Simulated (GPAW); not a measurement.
## Core-hole calculation of the P K edge in BaP2Ru2 (I4/mmm)

What does one-electron theory with a core hole give for the P K edge of BaP2Ru2 (I4/mmm)?

Program: GPAW 26.7.0. Level of theory: X-ray absorption from dipole matrix elements to empty bands, plane-wave PAW LDA. Results are calculated unless marked as measured.

## Step 1: Set-up

The structure is tetragonal, space group I4/mmm (No. 139). Conventional cell: a = 4.037 Å, b = 4.037 Å, c = 12.309 Å, α = 90.00°, β = 90.00°, γ = 90.00°. Nearest to Ba lie 10 P at 3.46 to 4.21 Å and 8 Ru at 3.68 Å and 4 Ba at 4.04 Å. Nearest to Ru lie 4 P at 2.31 Å and 4 Ru at 2.85 Å and 4 Ba at 3.68 Å. P has 4 Ru at 2.31 Å and 5 Ba at 3.46 to 4.21 Å and 9 P at 3.64 to 4.04 Å nearest. Farther neighbours are not listed.

## Step 2: The field without a hole

A plain self-consistent run shows whether there is a gap, which decides the set-up of the core-hole run.

The input, scf.py:

```python
import numpy as np
from ase import Atoms
from ase.parallel import parprint, paropen
from gpaw import GPAW, PW, FermiDirac, Mixer, MixerDif, setup_paths
from gpaw.test import gen
setup_paths.insert(0, '.')
gen('P', name='nch1s', xcname='LDA', corehole=(1, 0, 0), write_xml=True)
from gpaw.mpi import world
world.barrier()

atoms = Atoms('BaRu2P2',
    cell=[[-2.01837147, 2.01837147, 6.15464723],
     [2.01837147, -2.01837147, 6.15464723],
     [2.01837147, 2.01837147, -6.15464723]],
    scaled_positions=[[0, 0, 0],
     [0.25, 0.75, 0.5],
     [0.75, 0.25, 0.5],
     [0.34176861, 0.34176861, 0],
     [0.65823139, 0.65823139, 0]],
    pbc=True)
atoms.calc = calc = GPAW(legacy_gpaw=True, mode=PW(430, force_complex_dtype=True), xc='LDA', setups={3: 'nch1s'},
    kpts={'size': (9, 9, 9), 'gamma': True}, occupations=FermiDirac(0.05),
    charge=0, mixer=Mixer(0.1, 5, 50), maxiter=150,
    convergence={'density': 0.0001, 'eigenstates': 1e-6}, txt='scf.txt')
energy = atoms.get_potential_energy() + calc.get_reference_energy()
ef = calc.get_fermi_level()
out = dict(energy=energy, fermi=ef, forces=atoms.get_forces().tolist())
parprint(f'all-electron energy {energy:.4f} eV, Fermi level {ef:.4f} eV')
ev = np.array([[calc.get_eigenvalues(k, s) for k in range(len(calc.get_ibz_k_points()))] for s in range(calc.get_number_of_spins())])
out['homo'], out['lumo'], out['counts'] = ev[ev < ef].max(), ev[ev > ef].min(), sorted(set((ev < ef).sum((0, 2)).tolist()))
out['filled'] = (ev[:, 0] < ef).sum(1).tolist()
import json
with paropen('out.json', 'w') as f:
    json.dump(out, f)
```

Launch:

```bash
$ OMP_NUM_THREADS=1 mpirun -n 4 gpaw python scf.py
```

Numbers of over 12 decimals in the logs are rounded to 6 here.

Log:

```text
Input parameters:
  convergence: {density: 0.0001,
                eigenstates: 1e-06}
  kpts: {gamma: True,
         size: (9, 9, 9)}
  maxiter: 150
  mixer: {backend: pulay,
          beta: 0.1,
          method: separate,
          nmaxold: 5,
          weight: 50}
  mode: {ecut: 430.0,
         force_complex_dtype: True,
         name: pw}
  occupations: {fixmagmom: False,
                name: fermi-dirac,
                width: 0.05}
  setups: {3: nch1s}

Initialize ...

[... PAW data sets ...]

Reference energy: -485899.815081  # eV

Spin-paired calculation

[... convergence settings ...]
Symmetries present (total): 8
  [... symmetry matrices ...]

729 k-points: 9 x 9 x 9 Monkhorst-Pack grid
75 k-points in the irreducible part of the Brillouin zone
       k-points in crystal coordinates                weights
   0:     0.00000000    0.00000000    0.00000000          1/729
   1:     0.11111111   -0.11111111    0.00000000          4/729
   2:     0.11111111   -0.11111111    0.11111111          4/729
   3:     0.11111111    0.00000000    0.00000000          8/729
   4:     0.11111111    0.11111111   -0.11111111          2/729
   5:     0.22222222   -0.22222222    0.00000000          4/729
   6:     0.22222222   -0.22222222    0.11111111          8/729
   7:     0.22222222   -0.22222222    0.22222222          4/729
   8:     0.22222222   -0.11111111    0.00000000         16/729
   9:     0.22222222   -0.11111111    0.11111111          8/729
          ...
  74:     0.44444444    0.44444444    0.44444444          8/729

Wave functions: Plane wave expansion
  Cutoff energy: 430.000 eV
  Number of coefficients (min, max): 2009, 2049
  Pulay-stress correction: 0.000000 eV/Ang^3 (de/decut=0.000000)
  Using FFTW library
  Wavefunction extrapolation:
    Improved wavefunction reuse through dual PAW basis

Occupation numbers: Fermi-Dirac:
  width: 0.0500  # eV

Eigensolver
   Davidson(niter=2)

Densities:
  Coarse grid: 35*35*35 grid
  Fine grid: 70*70*70 grid
  Total Charge: 0.000000

Density mixing:
  Method: separate
  Backend: pulay
  Linear mixing parameter: 0.1
  old densities: 5
  Width of damping distribution: 1.1
  Damping of long wavelength oscillations: 50

[... Hamiltonian set-up ...]
Number of atoms: 5
Number of atomic orbitals: 39
Number of bands in calculation: 36
Number of valence electrons: 52
Bands to converge: occupied

... initialized

Initializing position-dependent things.

Density initialized from atomic densities
Creating initial wave functions:
  36 bands from LCAO basis set

       P

       P Ru
            Ru

       Ba

Atomic positions and initial magnetic moments

Positions:
   0 Ba     0.000000    0.000000    0.000000    ( 0.0000,  0.0000,  0.0000)
   1 Ru     2.018371    0.000000    3.077324    ( 0.0000,  0.0000,  0.0000)
   2 Ru     0.000000    2.018371    3.077324    ( 0.0000,  0.0000,  0.0000)
   3 P      0.000000   -0.000000    4.206930    ( 0.0000,  0.0000,  0.0000)
   4 P     -0.000000    0.000000    8.102364    ( 0.0000,  0.0000,  0.0000)

Unit cell:
           periodic     x           y           z      points  spacing
  1. axis:    yes   -2.018371    2.018371    6.154647    35     0.1096
  2. axis:    yes    2.018371   -2.018371    6.154647    35     0.1096
  3. axis:    yes    2.018371    2.018371   -6.154647    35     0.0816

  Lengths:   6.784344   6.784344   6.784344
  Angles:  145.384469 145.384469  49.761947

Effective grid spacing dv^(1/3) = 0.1327

iter:   1   -42.353090
iter:   2   -41.878016   -0.68  -1.28
iter:   3   -41.156169   -1.12  -1.35
iter:   4   -41.222436   -1.57  -1.56
iter:   5   -40.950411   -2.14  -1.53
iter:   6   -40.977554   -1.76  -1.81
iter:   7   -40.913201   -3.01  -2.11
iter:   8   -40.910887   -2.63  -2.38
iter:   9   -40.900123c  -3.57  -2.41
iter:  10   -40.900068c  -4.78  -3.26
iter:  11   -40.900107c  -5.50  -3.39
iter:  12   -40.900058c  -5.64  -3.53
iter:  13   -40.900057c  -7.02c -3.84
iter:  14   -40.900055c  -7.27c -3.91
iter:  15   -40.900059c  -6.40c -4.01c

Converged after 15 iterations.

Dipole moment: (0.000000, -0.000000, 0.000000) |e|*Ang

Energy contributions relative to reference atoms: (reference = -485899.815081)

Kinetic:        +12.297878
Potential:      -14.292676
External:        +0.000000
XC:             -38.159728
Entropy (-ST):   -0.014720
Local:           -0.738173
SIC:             +0.000000
--------------------------
Free energy:    -40.907419
Extrapolated:   -40.900059

Showing only first 2 kpts
 Kpt  Band  Eigenvalues  Occupancy
  0    24      9.26883    1.29950
  0    25      9.26883    1.29950
  0    26      9.72178    0.00043
  0    27     10.56644    0.00000

  1    24      8.87660    1.99958
  1    25      8.90967    1.99918
  1    26      9.89096    0.00001
  1    27     10.64869    0.00000

Fermi level: 9.29972

No gap
No difference between direct/indirect transitions

Forces in eV/Ang:
  0 Ba   -0.00000    0.00000   -0.00000
  1 Ru    0.00000    0.00000    0.00000
  2 Ru    0.00000    0.00000    0.00000
  3 P     0.00000    0.00000   -0.11333
  4 P    -0.00000   -0.00000    0.11333
Scalar-relativistic atomic LDA calculation for P (Phosphorus, Z=15)
Core hole in 1s state (1s occupation: 2.0)
450 radial gridpoints.
|------------------------------------------------|
|------------------------------------------------|
[... the atom generator's iteration count ...]

Energy contributions:
-------------------------
Kinetic:     +341.479749
XC:           -21.839194
Potential:   -660.402537
-------------------------
Total:       -340.761981

state      eigenvalue         ekin         rmax
-----------------------------------------------
1s^2.0 :   -76.281580   106.327718        0.068
2s^2.0 :    -6.362337    15.621703        0.420
2p^6.0 :    -4.575935    14.804944        0.354
3s^2.0 :    -0.515028     2.181743        1.565
3p^3.0 :    -0.205646     1.462587        1.827
-----------------------------------------------
(units: Bohr and Hartree)

Generating PAW setup
Kinetic energy of the core from tauc = 333.550059
Cutoffs:
rc(s)=1.800
rc(p)=1.800
rc(d)=1.800
rc(vbar)=1.620
rc(comp)=1.800
rc(nct)=1.800

Kinetic energy of the core states: 332.728503
Charge: 0.0
Core electrons: 10.0
Valence electrons: 5.0
Pseudo-core charge: 0.181656
Shape function alpha=3.086
Pseudo-electron charge 5.454854
state    eigenvalue         norm
--------------------------------
3s(2) :    -0.515028     1.126397
*s    :     0.484972
3p(3) :    -0.205646     1.006802
*p    :     0.794354
*d    :     0.000000
--------------------------------

Diagonalizing with gridspacing h=0.050

state   all-electron     PAW
-------------------------------
3s:      -0.515028    -0.515337
3p:      -0.205646    -0.205904
*d:                    0.038554
*f:                    0.072541
-------------------------------
all-electron energy -485940.7151 eV, Fermi level 9.2997 eV
```

Elapsed: 42 s, on 4 MPI ranks of AMD EPYC 9R14 (Zen 4), shared host; peak memory 0.27 GiB.

The mesh shows no gap, so the system is treated as a metal and the core electron is put at the Fermi level (neutral cell).

## Step 3: Reference energy of the supercell

The photon energy needs a difference of total energies, so the cell and mesh of the coming hole run are first run without a hole.

Changes to scf.py since step 2:

```diff
@@ -10,14 +10,19 @@
 
-atoms = Atoms('BaRu2P2',
-    cell=[[-2.01837147, 2.01837147, 6.15464723],
-     [2.01837147, -2.01837147, 6.15464723],
-     [2.01837147, 2.01837147, -6.15464723]],
+atoms = Atoms('Ba2Ru4P4',
+    cell=[[4.03674294, -4.03674294, 0],
+     [4.03674294, 4.03674294, 0],
+     [-2.01837147, 2.01837147, 6.15464723]],
     scaled_positions=[[0, 0, 0],
-     [0.25, 0.75, 0.5],
-     [0.75, 0.25, 0.5],
-     [0.34176861, 0.34176861, 0],
-     [0.65823139, 0.65823139, 0]],
+     [0.5, 0.5, 0],
+     [0.5, 0.25, 0.5],
+     [0, 0.75, 0.5],
+     [0, 0.25, 0.5],
+     [0.5, 0.75, 0.5],
+     [0.34176861, 0, 0.68353722],
+     [0.84176861, 0.5, 0.68353722],
+     [0.65823139, 0, 0.31646278],
+     [0.15823139, 0.5, 0.31646278]],
     pbc=True)
-atoms.calc = calc = GPAW(legacy_gpaw=True, mode=PW(430, force_complex_dtype=True), xc='LDA', setups={3: 'nch1s'},
-    kpts={'size': (9, 9, 9), 'gamma': True}, occupations=FermiDirac(0.05),
+atoms.calc = calc = GPAW(legacy_gpaw=True, mode=PW(430, force_complex_dtype=True), xc='LDA', setups={6: 'nch1s'},
+    kpts={'size': (4, 3, 4), 'gamma': True}, occupations=FermiDirac(0.1),
     charge=0, mixer=Mixer(0.1, 5, 50), maxiter=150,
```

Log:

```text
Input parameters:
  convergence: {density: 0.0001,
                eigenstates: 1e-06}
  kpts: {gamma: True,
         size: (4, 3, 4)}
  maxiter: 150
  mixer: {backend: pulay,
          beta: 0.1,
          method: separate,
          nmaxold: 5,
          weight: 50}
  mode: {ecut: 430.0,
         force_complex_dtype: True,
         name: pw}
  occupations: {fixmagmom: False,
                name: fermi-dirac,
[...]
warnings.warn('Using symmetrized grid: ({},{},{}).\n'.format(*N_c))
<dir> UserWarning: Using symmetrized grid: (35,28,35).

  warnings.warn('Using symmetrized grid: ({},{},{}).\n'.format(*N_c))
<dir> UserWarning: Initial realspace grid (28,28,35) inconsistent with symmetries.
  warnings.warn(
<dir> UserWarning: Using symmetrized grid: (35,28,35).

  warnings.warn('Using symmetrized grid: ({},{},{}).\n'.format(*N_c))
all-electron energy -971881.4854 eV, Fermi level 9.3325 eV
[key lines of the parts left out:]
Converged after 17 iterations.
Dipole moment: (0.000000, -0.000000, -0.000000) |e|*Ang
Free energy:    -81.907103
Fermi level: 9.33254
```

It took 23 s on 4 MPI ranks; peak memory 0.27 GiB; 90 s of CPU time.

Reference energy: -971881.485 eV with the cores included.

[end of part 1 of 3]

[Banner, clock and machine lines of the logs are left out without a mark of their own.]

[Logs are printed without paths, hosts, clocks, repeated set-up lines and the standing remarks that a program may print on its own settings, such as how far it seeks lower states.]

[Hosts, paths, dates, database ids (printed as entryN), source tags and the programs' standing remarks are cut or masked in the printed files.]

[Lists of maxima count a maximum above −3 eV only where it reaches 4 % of the highest in the window and stands out from its surroundings by 2 % of it (1.5 % where it reaches 55 %); shoulders and weaker maxima are passed over, and of the rest the first, up to two pre-edge ones and the few strongest are named.]
